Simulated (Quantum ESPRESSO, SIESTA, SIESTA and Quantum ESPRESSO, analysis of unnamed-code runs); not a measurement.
## V_F in MgF2 (P4_2/mnm): how far do the levels depend on the basis, the mesh and the program? (SIESTA and Quantum ESPRESSO)

Question: at which Fermi levels does V_F in MgF2 (P4_2/mnm) change its charge, and how much of the answer depends on the basis, the mesh and the program? The model is a cell of 72 host atoms with 1 F taken out.

Calculated with SIESTA and Quantum ESPRESSO; SIESTA numerical-orbital DFT, PBEsol, DZP basis, PseudoDojo 0.4.1 potentials converted to PSML; charged supercells in a uniform background, point-charge correction with alignment at far sites.

**1. Starting point**

The cell holds 71 atoms: 24 Mg and 47 F. Cell: a = 9.237 Å, b = 9.237 Å, c = 9.294 Å, α = 90.0°, β = 90.0°, γ = 90.0°. It derives from MgF2 (space group P4_2/mnm). Nearest the centre at fractional (0.402, 0.598, 0.500): Mg25 at 1.99 Å, Mg67 at 2.01 Å, Mg61 at 2.01 Å, F47 at 2.56 Å, F34 at 2.83 Å, F32 at 2.83 Å, F15 at 2.83 Å, F28 at 2.83 Å.

Structure file:

```
CELL_PARAMETERS angstrom
9.23684 0.00000 0.00000
0.00000 9.23684 0.00000
0.00000 0.00000 9.29446
ATOMIC_POSITIONS crystal
Mg 0.25000 0.25000 0.16667
Mg 0.00000 0.00000 0.00000
F 0.34793 0.34793 0.00000
F 0.40207 0.09793 0.16667
F 0.15207 0.15207 0.00000
F 0.09793 0.40207 0.16667
Mg 0.25000 0.25000 0.50000
Mg 0.00000 0.00000 0.33333
F 0.34793 0.34793 0.33333
F 0.40207 0.09793 0.50000
F 0.15207 0.15207 0.33333
F 0.09793 0.40207 0.50000
Mg 0.25000 0.25000 0.83333
Mg 0.00000 0.00000 0.66667
F 0.34793 0.34793 0.66667
F 0.40207 0.09793 0.83333
F 0.15207 0.15207 0.66667
F 0.09793 0.40207 0.83333
Mg 0.25000 0.75000 0.16667
Mg 0.00000 0.50000 0.00000
F 0.34793 0.84793 0.00000
F 0.40207 0.59793 0.16667
F 0.15207 0.65207 0.00000
F 0.09793 0.90207 0.16667
Mg 0.25000 0.75000 0.50000
Mg 0.00000 0.50000 0.33333
F 0.34793 0.84793 0.33333
F 0.15207 0.65207 0.33333
F 0.09793 0.90207 0.50000
Mg 0.25000 0.75000 0.83333
Mg 0.00000 0.50000 0.66667
F 0.34793 0.84793 0.66667
F 0.40207 0.59793 0.83333
F 0.15207 0.65207 0.66667
F 0.09793 0.90207 0.83333
Mg 0.75000 0.25000 0.16667
Mg 0.50000 0.00000 0.00000
F 0.84793 0.34793 0.00000
F 0.90207 0.09793 0.16667
F 0.65207 0.15207 0.00000
F 0.59793 0.40207 0.16667
Mg 0.75000 0.25000 0.50000
Mg 0.50000 0.00000 0.33333
F 0.84793 0.34793 0.33333
F 0.90207 0.09793 0.50000
F 0.65207 0.15207 0.33333
F 0.59793 0.40207 0.50000
Mg 0.75000 0.25000 0.83333
Mg 0.50000 0.00000 0.66667
F 0.84793 0.34793 0.66667
F 0.90207 0.09793 0.83333
F 0.65207 0.15207 0.66667
F 0.59793 0.40207 0.83333
Mg 0.75000 0.75000 0.16667
Mg 0.50000 0.50000 0.00000
F 0.84793 0.84793 0.00000
F 0.90207 0.59793 0.16667
F 0.65207 0.65207 0.00000
F 0.59793 0.90207 0.16667
Mg 0.75000 0.75000 0.50000
Mg 0.50000 0.50000 0.33333
F 0.84793 0.84793 0.33333
F 0.90207 0.59793 0.50000
F 0.65207 0.65207 0.33333
F 0.59793 0.90207 0.50000
Mg 0.75000 0.75000 0.83333
Mg 0.50000 0.50000 0.66667
F 0.84793 0.84793 0.66667
F 0.90207 0.59793 0.83333
F 0.65207 0.65207 0.66667
F 0.59793 0.90207 0.83333
```

The host's dielectric constants go in as inputs: (2.02, 2.02, 2.06) for the electrons alone, (5.67, 5.67, 4.83) with the ions, from a response run on this crystal (DFPT, PBEsol, Quantum ESPRESSO) at that run's own cell.

The cell's shortest repeat is 9.2 Å.

The primitive cell was relaxed at this level beforehand, to 66.08 Å³.

The defect-free supercell was relaxed beforehand, from displaced atoms: they ended at most 0.02 Å from the sites they started about, so the symmetric structure holds.

**2. Band edges**

Levels are counted from the valence top, which comes from the unit cell, dense mesh; the energy of the host comes from the defect-free supercell at the defects' own k-points, so that the host's part of the sampling error cancels.

Input file host.fdf:

```
SystemName                      MgF2
SystemLabel                     host
NumberOfSpecies                 2
NumberOfAtoms                   6
%block ChemicalSpeciesLabel
  1   12 Mg
  2    9 F
%endblock ChemicalSpeciesLabel
LatticeConstant                 1.0 Ang
%block LatticeVectors
     4.618422000     0.000000000     0.000000000
     0.000000000     4.618422000     0.000000000
     0.000000000     0.000000000     3.098152000
%endblock LatticeVectors
AtomicCoordinatesFormat         Fractional
%block AtomicCoordinatesAndAtomicSpecies
     0.500000000     0.500000000     0.500000000  1
     0.000000000     0.000000000     0.000000000  1
     0.695863219     0.695863219     0.000000000  2
     0.804136781     0.195863219     0.500000000  2
     0.304136781     0.304136781     0.000000000  2
     0.195863219     0.804136781     0.500000000  2
%endblock AtomicCoordinatesAndAtomicSpecies
%block kgrid.MonkhorstPack
    8   0   0  0.00
    0   8   0  0.00
    0   0  10  0.00
%endblock kgrid.MonkhorstPack
XC.Functional                   GGA
XC.Authors                      PBEsol
PAO.BasisSize                   DZP
PAO.EnergyShift                 0.005 Ry
Mesh.Cutoff                     300 Ry
OccupationFunction              FD
ElectronicTemperature           0.01 eV
MaxSCFIterations                150
SCF.MustConverge                true
SCF.Mixer.Method                Pulay
SCF.Mixer.Weight                0.2
SCF.Mixer.History               10
SCF.DM.Tolerance                1.0e-4
SCF.H.Tolerance                 1.0e-3 eV
WriteForces                     true
Charge.Mulliken                 end
```

Started as:

```
$ OMP_NUM_THREADS=1 siesta host.fdf > host.out
```

What it wrote:

```text
Version         : 5.4.2

                           ***********************
                           *  WELCOME TO SIESTA  *
                           ***********************

[...]
reinit: Reading from file host.fdf

reinit: -----------------------------------------------------------------------
reinit: System Name: MgF2
reinit: -----------------------------------------------------------------------
reinit: System Label: host
reinit: -----------------------------------------------------------------------

initatom: Reading input for the pseudopotentials and atomic orbitals ----------
Species number:   1 Atomic number:   12 Label: Mg
Species number:   2 Atomic number:    9 Label: F

[... pseudopotential checks and orbital generation ...]

prinput: Basis input

PAO.BasisType split

%block ChemicalSpeciesLabel
    1   12 Mg                      # Species index, atomic number, species label
    2    9 F                       # Species index, atomic number, species label
%endblock ChemicalSpeciesLabel

%block PAO.Basis                 # Define Basis set
# WARNING: This information might be incomplete!
[...]
siesta: Final energy (eV):
siesta:  Band Struct. =   -1386.076768
siesta:       Kinetic =    3614.615722
siesta:       Hartree =    1898.019994
siesta:         Exch. =    -956.633139
siesta:         Corr. =     -63.743370
siesta:   Exch.-corr. =   -1020.376508
siesta:  Ion-electron =   -7565.937158
siesta:       Ion-ion =   -2836.387997
siesta:         Total =   -5910.065948
siesta:         Fermi =      -7.866777
[...]
siesta: Stress tensor (static) (eV/Ang**3):
siesta:    -0.000025    0.000000    0.000000
siesta:     0.000000   -0.000025    0.000000
siesta:     0.000000    0.000000   -0.000193
[...]
siesta: Cell volume =         66.083030 Ang**3
[...]
siesta: Pressure (static):
siesta:                Solid            Molecule  Units
siesta:           0.00000088          0.00000099  Ry/Bohr**3
siesta:           0.00008089          0.00009052  eV/Ang**3
siesta:           0.12960731          0.14502438  kBar
[...]
mulliken: Qtot =       48.000

Mulliken Atomic Populations:
Atom #   charge [q] valence [e]  Species
     1     1.197354    8.802646  Mg
     2     1.197354    8.802646  Mg
     3    -0.598677    7.598677  F
     4    -0.598677    7.598677  F
     5    -0.598677    7.598677  F
     6    -0.598677    7.598677  F
 Total    -0.000000

Job completed
```

The job ended after 22 s (1 MPI rank of Arm Neoverse V2, shared host; peak memory 0.21 GiB).

The gap at this level is 6.66 eV.

Test of the sampling: at one point at (¼, ¼, ¼) the host's energy lies under 1 meV an atom below its value on the primitive cell's dense mesh, close enough for the relaxations.

[end of part 1 of 6]

[Logs are printed without paths, hosts, clocks, repeated set-up lines and the standing remarks that a program may print on its own settings, such as how far it seeks lower states.]

[Hosts, paths, dates, database ids (printed as entryN), source tags and the programs' standing remarks are cut or masked in the printed files.]

[For some hosts the program warned that the k-mesh of the response run may be too coarse for force constants and the static dielectric constant; such warnings are not shown here.]

[Charge tables in the logs are Mulliken or Hirshfeld populations, whose sizes and signs can differ; where basis functions stand at a vacancy, SIESTA counts their charge against the missing atom's valence.]

[In relaxation paths of CP2K, step 0 can be the structure after the first move, since the trajectory file begins there, and the last row can be the final structure solved once more.]

[This study's Quantum ESPRESSO runs used version 7.5.]
